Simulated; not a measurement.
**Changed inputs in constrained RPA: CuCl (R3m)**

Wanted: the sensitivity and cost of U and J for CuCl (R3m).

Program: an electronic-structure code. Level of theory: constrained RPA on LDA, plane waves, PAW. Results are calculated unless marked as measured.

### 1. The starting structure

The structure is trigonal, space group R3m (No. 160). The conventional cell has a = 3.834 Å, b = 3.834 Å, c = 9.206 Å, α = 90.00°, β = 90.00°, γ = 120.00°. Nearest to Cu lie 4 Cl at 2.32 to 2.38 Å. Nearest to Cl lie 4 Cu at 2.32 to 2.38 Å. Farther neighbours and most contacts between anions are not listed.

The cell and positions are those that the Materials Project relaxed with its own functionals (PBE, PBE+U or r2SCAN), kept fixed. This is not the form that CuCl usually takes at ambient conditions. The default PAW set here is soft_2. Its files were made with PBE.

### 2. Base: Cu d, bands v5 to v1, 6×6×6 mesh, medium accuracy

Constrained RPA screens the interaction with every transition except those inside the target bands, which a later many-body model would treat itself.

input.yaml

```yaml
crystal:
  lattice:
    - [-2.67431537, -2.67431537, -0.11312319]
    - [-2.59987936, 0.11139289, -2.74680563]
    - [0.11139289, -2.59987936, -2.74680563]
  atoms:
    - { symbol: Cu, position: [0.987294, 0.987294, 0.987294] }
    - { symbol: Cl, position: [0.245706, 0.245706, 0.245706] }
kpoints:
  mp_grid: { grid: [12, 12, 12] }
hamiltonian:
  xc: lda
scf:
  occupations: { method: gaussian, width: 0.08 }
  n_extra_bands: 19
  max_iter: 150
output:
  crpa:
    kmesh: [6, 6, 6]
    target_bands: [v5, v1]
    projections: [{ species: Cu, l: d, shell: 3 }]
  local_orbitals:
    kmesh: [6, 6, 6]
    orbitals: [{ species: Cu, l: d, shell: 3 }]
    window: { bands: [v5, v1] }
    seedname: lo
```

Launch:

```console
dft run input.yaml --threads 4 --pin off --max-ram 9216MiB --backend cpu --events-out ev --progress --plain --runs-dir out
```

Numbers of over 12 decimals in the logs are rounded to 6 here.

What it wrote:

```text
scf.n_extra_bands = 19 over 13 filled bands (N_el = 26.0): the run solves 32 bands
Engine: dft, aarch64-unknown-linux-gnu
Pseudopotentials: kind: paw
Pseudopotential: Cu, paw, valence charge 19, recommended cutoff 420 eV (normal), Cu.paw
Pseudopotential: Cl, paw, valence charge 7, recommended cutoff 420 eV (normal), Cl.paw
Functional definition: SPW92
  exchange = slater_x
  correlation = pw_c
Crystal: 2 atoms, lattice volume = 39.070 Å³
Basis set: ecut = 420 eV, 749 PW (Γ)
Bands: 32, of which v1, the nominal top of the filled ones, is band 13 counted from 1 (12 counted from 0)
Symmetry: 6 space group operations
Space group: R3m (ITA 160), of the structure as read, at distance tolerance 3.4e-5 Å
k-points: 189 of 1728 (time reversal used)
Non-local potential: Cu, projectors of the file, l = 0: 3, l = 1: 2, l = 2: 3, l = 3: 1
Non-local potential: Cl, projectors of the file, l = 0: 2, l = 1: 2, l = 2: 2
PAW form: soft (Blöchl's): semilocal exchange-correlation on the pseudo side does not see the compensation charge
PAW frozen core: Cu, regenerated for the run's functional, and the local potential with it (the file was generated under x = pbe(κ = 0.804, μ = 0.219515), c = pbe(β = 0.066725))
PAW frozen core: Cl, regenerated for the run's functional, and the local potential with it (the file was generated under x = pbe(κ = 0.804, μ = 0.219515), c = pbe(β = 0.066725))
PAW one-centre angular grid: Cu, 590 points (default); XC on 64 Gauss nodes
PAW one-centre angular grid: Cl, 110 points (default); XC on 64 Gauss nodes
Initial density: superposition of atomic densities (neutral atoms: chi_scale 0, normalization atom), corrected by the library's trained network
Initial wavefunctions: pseudopotential atomic-orbital guess
Functional: x = slater, c = lda
SCF iter   1: F=—  HF=-7600.504996 eV  |F-HF|=—  |Δ(HF+E_count)|=         —  Δρ=1.60e-2  dr2=5.57e-2  ethr=1.77e-3  ⟨swp⟩=5.1  Hψ=28307  notcnv=0  defer=1614
preconditioner: auto → none  [insulator: Δε(μ)=0.238 eV  Ē_g=21.630 eV  σ=0.080 eV  W_gap=0.96  n_scr=14 (ndim 8)  ℏωp=25.2 eV  f_vac=0.139  D(μ)=0.00/eV (n_scr^D=0)  ε∞_Penn≈2.4]
SCF iter   2: F=—  HF=-7600.505554 eV  |F-HF|=—  |Δ(HF+E_count)|=   5.58e-4  Δρ=1.48e-2  dr2=5.48e-2  ethr=2.14e-4  ⟨swp⟩=3.0  Hψ=10989  notcnv=0  defer=2619
SCF iter   3: F=—  HF=-7600.490119 eV  |F-HF|=—  |Δ(HF+E_count)|=   1.54e-2  Δρ=4.45e-3  dr2=3.58e-3  ethr=2.11e-4  ⟨swp⟩=2.1  Hψ=5448  notcnv=0  defer=2619
SCF iter   4: F=—  HF=-7600.489470 eV  |F-HF|=—  |Δ(HF+E_count)|=   6.49e-4  Δρ=1.26e-3  dr2=2.49e-4  ethr=1.38e-5  ⟨swp⟩=1.0  Hψ=7563  notcnv=0  defer=2537
SCF iter   5: F=—  HF=-7600.489416 eV  |F-HF|=—  |Δ(HF+E_count)|=   5.43e-5  Δρ=1.19e-4  dr2=3.03e-6  ethr=9.58e-7  ⟨swp⟩=1.0  Hψ=3431  notcnv=0  defer=2537
[...]
cRPA screening: q 2/216
cRPA screening: q 8/216 (q-point 3)
cRPA screening: q 14/216 (q-point 4)
cRPA screening: q 17/216 (q-point 8)
cRPA screening: q 23/216 (q-point 9)
cRPA screening: q 35/216 (q-point 10)
cRPA screening: q 47/216 (q-point 11)
cRPA screening: q 59/216 (q-point 12)
cRPA screening: q 65/216 (q-point 15)
[...]
cRPA screening: q 198/216 (q-point 89)
cRPA screening: q 204/216 (q-point 94)
cRPA screening: q 210/216 (q-point 95)
cRPA screening: q 216/216 (q-point 130)
SCF converged after 6 iterations
Free energy (F): -7600.489416 eV
Harris-Foulkes:  -7600.489416 eV  (|F-HF|=1.20e-8)
Internal energy: -7600.489415 eV  (E = F + TS)
E sigma→0 (E₀):  -7600.489416 eV
Entropy (-TS):   -0.000000 eV (-0.000 meV/atom)
Fermi energy:    7.362484 eV
--- Per-component energies (eV) ---
  E_band       = -522.221596
  E_kinetic    = 461.841012
  E_local      = -5846.778055  (includes V_loc(G=0)·N_el)
  E_nonlocal   = 441.144429
  E_hartree    = 2565.781158
  E_xc         = -192.089459
  E_vxc        = -233.210233  (∫ρ·V_xc dr)
  E_paw        = -2232.893158  (= ΣΔE_a)
  E_vpaw       = -476.773800  (= ΣTr[D̂ρ^β])
  E_aug_tail   = 0.000301  (compensation charges beyond the density's cutoff)
  E_ewald      = -2798.135796
  E_core_change = 0.640152  (= ΣΔE_core)
  E_smearing   = -0.000000  (= −TS)
  E_closure    = -0.000000  (closes the sum)
  Σ components = -7600.489416   (vs F -7600.489416, Δ=0.00e0)
--- Band table (eV; the first three rows and the last of 189) ---
  k-point 0: bands = [... 9 lower, 5.5303, 7.0260, 7.1539, 7.1539, 7.5567, 13.6239, 13.6239, 13.9422, ... 15 higher]
  k-point 1: bands = [... 9 lower, 5.5262, 6.8703, 7.0248, 7.1090, 7.9458, 13.4775, 13.7357, 14.0052, ... 15 higher]
  k-point 2: bands = [... 9 lower, 5.5211, 6.5304, 6.9443, 6.9870, 8.6048, 13.1811, 14.0099, 14.1774, ... 15 higher]
  k-point 188: bands = [... 9 lower, 5.6184, 5.7318, 6.6110, 6.6110, 9.7606, 13.9072, 13.9822, 13.9822, ... 15 higher]
--- cRPA (band scheme, projected local orbitals): target bands 9..13 (1-based), 5 Wannier function(s), 6×6×6 mesh, 26 bands' worth read of 31 solved, ecut_chi 136.0 eV, v(q+G=0) probe_charge, pair densities all_electron ---
  bands read: the sum over 26 bands ends inside a degenerate multiplet in 2 slots, whose members it reads at an even weight; the widest, k=43: bands 26 to 27 (counted from 1) at 1/2 each
  χ-basis size per q: N_G = 135..150
  window electrons = 10.0000, filled by tetrahedron_uncorrected; constrained ε̄⁻¹(q = 0, 0) head = 0.095397; min gauge Gram eig = 0.6783
  Kanamori averages over each shell's own Wannier functions (sites counted from 0, functions from 1):
    Site 0, 3D, 5 of 5 d orbitals (Wannier functions 1, 2, 3, 4, 5; wannier90's mr 1, 2, 3, 4, 5):
      screened: U = 5.6711 eV, U' = 4.3958 eV, J = 0.6483 eV
      screened d-shell averages: U_bar = F0 = 4.6508 eV, J_bar = 0.9034 eV
      screened, to within: U = 4.8e-3 eV, U' = 4.8e-3 eV, J = 8.3e-4 eV
      screened d-shell averages, to within: U_bar = 3.5e-3 eV, J_bar = 1.2e-3 eV
      bare: V = 23.7671 eV, V' = 22.1744 eV, J = 0.8037 eV
      bare d-shell averages: V_bar = F0 = 22.4929 eV, J_bar = 1.1222 eV
  Hermiticity witness max|P − P†| over intra, direct and exchange elements: 1.15e-14 eV (screened), 7.11e-15 eV (bare)
  Reality witness max|Im| over intra, direct and exchange elements: 8.70e-10 eV (screened), 2.37e-12 eV (bare)
```

It took 8.1 min on 4 threads of Arm Neoverse V1, shared host; peak memory 0.54 GiB.

The column dr2 measures how far the density is from self-consistency, as an energy; F and HF (Harris–Foulkes) agree once it is small.

This step gave:

```
U                                                 : 5.671 eV
U prime (inter-orbital)                           : 4.396 eV
J                                                 : 0.6483 eV
bare V                                            : 23.77 eV
bare J                                            : 0.8037 eV
stated bound on U                                 : 0.004748 eV
U over bare V                                     : 0.2386
electrons in the window                           : 10
head of the constrained inverse dielectric matrix : 0.09540
least eigenvalue of the projection's overlap      : 0.6783
target functions                                  : 5
bands in the sums                                 : 26
r.m.s. miss of the model bands                    : 0.007934 eV
width of the target bands                         : 1.874 eV
weight of the projected orbitals in the window    : 0.8940
```

On the Cu d shell, screening brings the on-site interaction from 23.8 eV down to U = 5.67 eV.

### 3. Changed: 4×4×4 mesh

input.yaml, the sections that differ from step 2:

```yaml
output:
  crpa:
    kmesh: [4, 4, 4]
    target_bands: [v5, v1]
    projections: [{ species: Cu, l: d, shell: 3 }]
# crystal, kpoints, hamiltonian, scf: as in step 2
```

What it wrote:

```text
[...]
Crystal: 2 atoms, lattice volume = 39.070 Å³
Basis set: ecut = 420 eV, 749 PW (Γ)
Bands: 32, of which v1, the nominal top of the filled ones, is band 13 counted from 1 (12 counted from 0)
Symmetry: 6 space group operations
[...]
k-points: 189 of 1728 (time reversal used)
[...]
SCF iter   1: F=—  HF=-7600.504996 eV  |F-HF|=—  |Δ(HF+E_count)|=         —  Δρ=1.60e-2  dr2=5.57e-2  ethr=1.77e-3  ⟨swp⟩=5.1  Hψ=28307  notcnv=0  defer=1614
[...]
SCF iter   6: F=-7600.489416 eV  HF=-7600.489416 eV  |F-HF|=1.20e-8  |Δ(HF+E_count)|=   1.24e-7  Δρ=9.69e-6  dr2=2.53e-8  ethr=3.85e-10  ⟨swp⟩=7.2  Hψ=32144  notcnv=0
SCF 1 converged in 6 iterations: F = -7600.489416 eV  dr2 = 2.53e-8
[...]
NSCF: frozen V_eff on 13 k-points
[...]
cRPA screening: q 1/64
cRPA screening: q 2/64
cRPA screening: q 8/64 (q-point 3)
cRPA screening: q 11/64 (q-point 6)
[...]
E sigma→0 (E₀):  -7600.489416 eV
Entropy (-TS):   -0.000000 eV (-0.000 meV/atom)
Fermi energy:    7.362484 eV
[...]
--- Band table (eV; the first three rows and the last of 189) ---
  k-point 0: bands = [... 9 lower, 5.5303, 7.0260, 7.1539, 7.1539, 7.5567, 13.6239, 13.6239, 13.9422, ... 15 higher]
  k-point 1: bands = [... 9 lower, 5.5262, 6.8703, 7.0248, 7.1090, 7.9458, 13.4775, 13.7357, 14.0052, ... 15 higher]
  k-point 2: bands = [... 9 lower, 5.5211, 6.5304, 6.9443, 6.9870, 8.6048, 13.1811, 14.0099, 14.1774, ... 15 higher]
  k-point 188: bands = [... 9 lower, 5.6184, 5.7318, 6.6110, 6.6110, 9.7606, 13.9072, 13.9822, 13.9822, ... 15 higher]
[...]
χ-basis size per q: N_G = 137..150
[...]
screened: U = 5.4841 eV, U' = 4.2079 eV, J = 0.6492 eV
      screened d-shell averages: U_bar = F0 = 4.4631 eV, J_bar = 0.9044 eV
      screened, to within: U = 4.8e-3 eV, U' = 4.8e-3 eV, J = 8.4e-4 eV
      screened d-shell averages, to within: U_bar = 3.5e-3 eV, J_bar = 1.2e-3 eV
      bare: V = 23.8020 eV, V' = 22.2090 eV, J = 0.8042 eV
      bare d-shell averages: V_bar = F0 = 22.5276 eV, J_bar = 1.1228 eV
[...]
[key lines of the parts left out:]
SCF converged after 6 iterations
Free energy (F): -7600.489416 eV
```

The job ended after 62 s (4 threads; peak memory 0.54 GiB).

This step gave:

* U: 5.484 eV
* U prime (inter-orbital): 4.208 eV
* J: 0.6492 eV
* bare V: 23.80 eV
* bare J: 0.8042 eV
* stated bound on U: 0.004760 eV
* U over bare V: 0.2304
* electrons in the window: 10
* head of the constrained inverse dielectric matrix: 0.04368
* least eigenvalue of the projection's overlap: 0.6783
* target functions: 5
* bands in the sums: 26
* width of the target bands: 1.874 eV
* weight of the projected orbitals in the window: 0.8940

On the Cu d shell, screening brings the on-site interaction from 23.8 eV down to U = 5.48 eV.

### 4. Changed: 2×2×2 mesh

Changes to input.yaml since step 3:

```diff
@@ -18,3 +18,3 @@
   crpa:
-    kmesh: [4, 4, 4]
+    kmesh: [2, 2, 2]
     target_bands: [v5, v1]
```

What it wrote:

```text
[...]
Crystal: 2 atoms, lattice volume = 39.070 Å³
Basis set: ecut = 420 eV, 749 PW (Γ)
Bands: 32, of which v1, the nominal top of the filled ones, is band 13 counted from 1 (12 counted from 0)
Symmetry: 6 space group operations
[...]
k-points: 189 of 1728 (time reversal used)
[...]
χ-basis size per q: N_G = 137..146
[...]
screened: U = 4.3807 eV, U' = 3.1457 eV, J = 0.6322 eV
      screened d-shell averages: U_bar = F0 = 3.3927 eV, J_bar = 0.8792 eV
      screened, to within: U = 5.2e-3 eV, U' = 5.2e-3 eV, J = 8.6e-4 eV
      screened d-shell averages, to within: U_bar = 3.9e-3 eV, J_bar = 1.2e-3 eV
      bare: V = 23.6516 eV, V' = 22.0889 eV, J = 0.7899 eV
      bare d-shell averages: V_bar = F0 = 22.4014 eV, J_bar = 1.1025 eV
[...]
[key lines of the parts left out:]
SCF converged after 6 iterations
Free energy (F): -7600.489416 eV
Fermi energy:    7.362484 eV
```

Run time: 9.2 s. Hardware: 4 threads; peak memory 0.54 GiB.

This step gave:

- U: 4.381 eV
- U prime (inter-orbital): 3.146 eV
- J: 0.6322 eV
- bare V: 23.65 eV
- bare J: 0.7899 eV
- stated bound on U: 0.005187 eV
- U over bare V: 0.1852
- electrons in the window: 10
- head of the constrained inverse dielectric matrix: 0.007944
- least eigenvalue of the projection's overlap: 0.6783
- target functions: 5
- bands in the sums: 26
- width of the target bands: 1.874 eV
- weight of the projected orbitals in the window: 0.8940

On the Cu d shell, screening brings the on-site interaction from 23.7 eV down to U = 4.38 eV.

### 5. Changed: accuracy high

Changes to input.yaml since step 4:

```diff
@@ -18,4 +18,5 @@
   crpa:
-    kmesh: [2, 2, 2]
+    kmesh: [6, 6, 6]
     target_bands: [v5, v1]
     projections: [{ species: Cu, l: d, shell: 3 }]
+    accuracy: high
```

What it wrote:

```text
[...]
Crystal: 2 atoms, lattice volume = 39.070 Å³
Basis set: ecut = 420 eV, 749 PW (Γ)
Bands: 32, of which v1, the nominal top of the filled ones, is band 13 counted from 1 (12 counted from 0)
Symmetry: 6 space group operations
[...]
k-points: 189 of 1728 (time reversal used)
[...]
χ-basis size per q: N_G = 135..150
[...]
screened: U = 5.6712 eV, U' = 4.3958 eV, J = 0.6483 eV
      screened d-shell averages: U_bar = F0 = 4.6509 eV, J_bar = 0.9034 eV
      screened, to within: U = 1.9e-3 eV, U' = 1.9e-3 eV, J = 1.6e-4 eV
      screened d-shell averages, to within: U_bar = 1.7e-3 eV, J_bar = 2.2e-4 eV
      bare: V = 23.7671 eV, V' = 22.1744 eV, J = 0.8037 eV
      bare d-shell averages: V_bar = F0 = 22.4929 eV, J_bar = 1.1222 eV
[...]
[key lines of the parts left out:]
SCF converged after 6 iterations
Free energy (F): -7600.489416 eV
Fermi energy:    7.362484 eV
```

It took 8.4 min on 4 threads; peak memory 0.59 GiB.

This step gave:

```yaml
u: 5.671 eV
u_prime_inter_orbital: 4.396 eV
j: 0.6483 eV
bare_v: 23.77 eV
bare_j: 0.8037 eV
stated_bound_on_u: 0.001848 eV
u_over_bare_v: 0.2386
electrons_in_the_window: 10
head_of_the_constrained_inverse_dielectric_matrix: 0.09540
least_eigenvalue_of_the_projection_s_overlap: 0.6783
target_functions: 5
bands_in_the_sums: 26
width_of_the_target_bands: 1.874 eV
weight_of_the_projected_orbitals_in_the_window: 0.8940
```

On the Cu d shell, screening brings the on-site interaction from 23.8 eV down to U = 5.67 eV.

### 6. Changed: accuracy low

Changes to input.yaml since step 5:

```diff
@@ -21,2 +21,2 @@
     projections: [{ species: Cu, l: d, shell: 3 }]
-    accuracy: high
+    accuracy: low
```

What it wrote:

```text
[...]
Crystal: 2 atoms, lattice volume = 39.070 Å³
Basis set: ecut = 420 eV, 749 PW (Γ)
Bands: 32, of which v1, the nominal top of the filled ones, is band 13 counted from 1 (12 counted from 0)
Symmetry: 6 space group operations
[...]
k-points: 189 of 1728 (time reversal used)
[...]
χ-basis size per q: N_G = 135..150
[...]
screened: U = 5.6665 eV, U' = 4.3919 eV, J = 0.6479 eV
      screened d-shell averages: U_bar = F0 = 4.6468 eV, J_bar = 0.9029 eV
      screened, to within: U = 7.0e-2 eV, U' = 7.0e-2 eV, J = 8.1e-3 eV
      screened d-shell averages, to within: U_bar = 5.8e-2 eV, J_bar = 1.2e-2 eV
      bare: V = 23.7671 eV, V' = 22.1744 eV, J = 0.8037 eV
      bare d-shell averages: V_bar = F0 = 22.4929 eV, J_bar = 1.1222 eV
[...]
[key lines of the parts left out:]
SCF converged after 6 iterations
Free energy (F): -7600.489416 eV
Fermi energy:    7.362484 eV
```

Wall time 5 min (4 threads); peak memory 0.53 GiB.

This step gave:

| Quantity | Value |
| --- | --- |
| U | 5.667 eV |
| U prime (inter-orbital) | 4.392 eV |
| J | 0.6479 eV |
| bare V | 23.77 eV |
| bare J | 0.8037 eV |
| stated bound on U | 0.06987 eV |
| U over bare V | 0.2384 |
| electrons in the window | 10 |
| head of the constrained inverse dielectric matrix | 0.09540 |
| least eigenvalue of the projection's overlap | 0.6783 |
| target functions | 5 |
| bands in the sums | 26 |
| width of the target bands | 1.874 eV |
| weight of the projected orbitals in the window | 0.8940 |

On the Cu d shell, screening brings the on-site interaction from 23.8 eV down to U = 5.67 eV.

### 7. Changed: a keyword of another program

Changes to input.yaml since step 6:

```diff
@@ -21,2 +21,2 @@
     projections: [{ species: Cu, l: d, shell: 3 }]
-    accuracy: low
+    LDISENTANGLED: 1
```

What it wrote:

```text
Error: YAML parse error: error: line 22 column 5: unknown field `LDISENTANGLED`, expected one of accuracy, bounded_pairs, pair_densities, n_empty_bands, n_guard_bands, ecut_chi, kmesh, target_bands, projections
  --> <input>:22:5
   |
20 |     target_bands: [v5, v1]
21 |     projections: [{ species: Cu, l: d, shell: 3 }]
22 |     LDISENTANGLED: 1
   |     ^ unknown field `LDISENTANGLED`, expected one of accuracy, bounded_pairs, pair_densities, n_empty_bands, n_guard_bands, ecut_chi, kmesh, target_bands, projections
```

Wall time 0.02 s (4 threads); peak memory 0.023 GiB.

The program refused the input before any cycle.

The program's message: “Error: YAML parse error: error: line 22 column 5: unknown field `LDISENTANGLED`, expected one of accuracy, bounded_pairs, pair_densities, n_empty_bands, n_guard_bands, ecut_chi, kmesh, target_bands, p …”

The fault put into this input: a keyword of another program.

### 8. Side by side

Times are wall times on 4 threads of Arm Neoverse V1, shared host, good to a factor of about two.

```csv
run,bare V (eV),U (eV),J (eV),bound on U (eV),width (eV),time
target window,23.77,5.671,0.648,0.0047,1.87,8.1 min
4×4×4 mesh,23.80,5.484,0.649,0.0048,1.87,62 s
2×2×2 mesh,23.65,4.381,0.632,0.0052,1.87,9.2 s
accuracy high,23.77,5.671,0.648,0.0018,1.87,8.4 min
accuracy low,23.77,5.667,0.648,0.0699,1.87,5 min
```

### 9. What came out

| Property | Result |
| --- | --- |
| target window | U 5.67 eV, J 0.65 eV |
| 4×4×4 mesh | U 5.48 eV, J 0.65 eV |
| 2×2×2 mesh | U 4.38 eV, J 0.63 eV |
| accuracy high | U 5.67 eV, J 0.65 eV |
| accuracy low | U 5.67 eV, J 0.65 eV |

What this shows: 4×4×4 mesh moves U by −0.19 eV at 0.13 times the time. 2×2×2 mesh moves U by −1.29 eV at 0.019 times the time. Accuracy high moves U by +0.0001 eV (within the solver's bounds, for the mean over orbitals). Accuracy low moves U by −0.005 eV (within the solver's bounds, for the mean over orbitals). The printed bound covers the solver alone, not the mesh, and no denser mesh than the base was run. The parent state is non-magnetic and the interaction static (zero frequency); U depends on the window and the orbitals, so it belongs to this model alone.

[Paths, hosts, dates, memory and timing lines, banners, echoed tables and standing remarks are left out of the program output.]

[Logs are printed without paths, hosts, clocks, repeated set-up lines and the standing remarks that a program may print on its own settings, such as how far it seeks lower states.]

[Runs of the session that timed out or met a known fault of the program may be left out.]

[Hosts, paths, dates, database ids (printed as entryN), source tags and the programs' standing remarks are cut or masked in the printed files.]
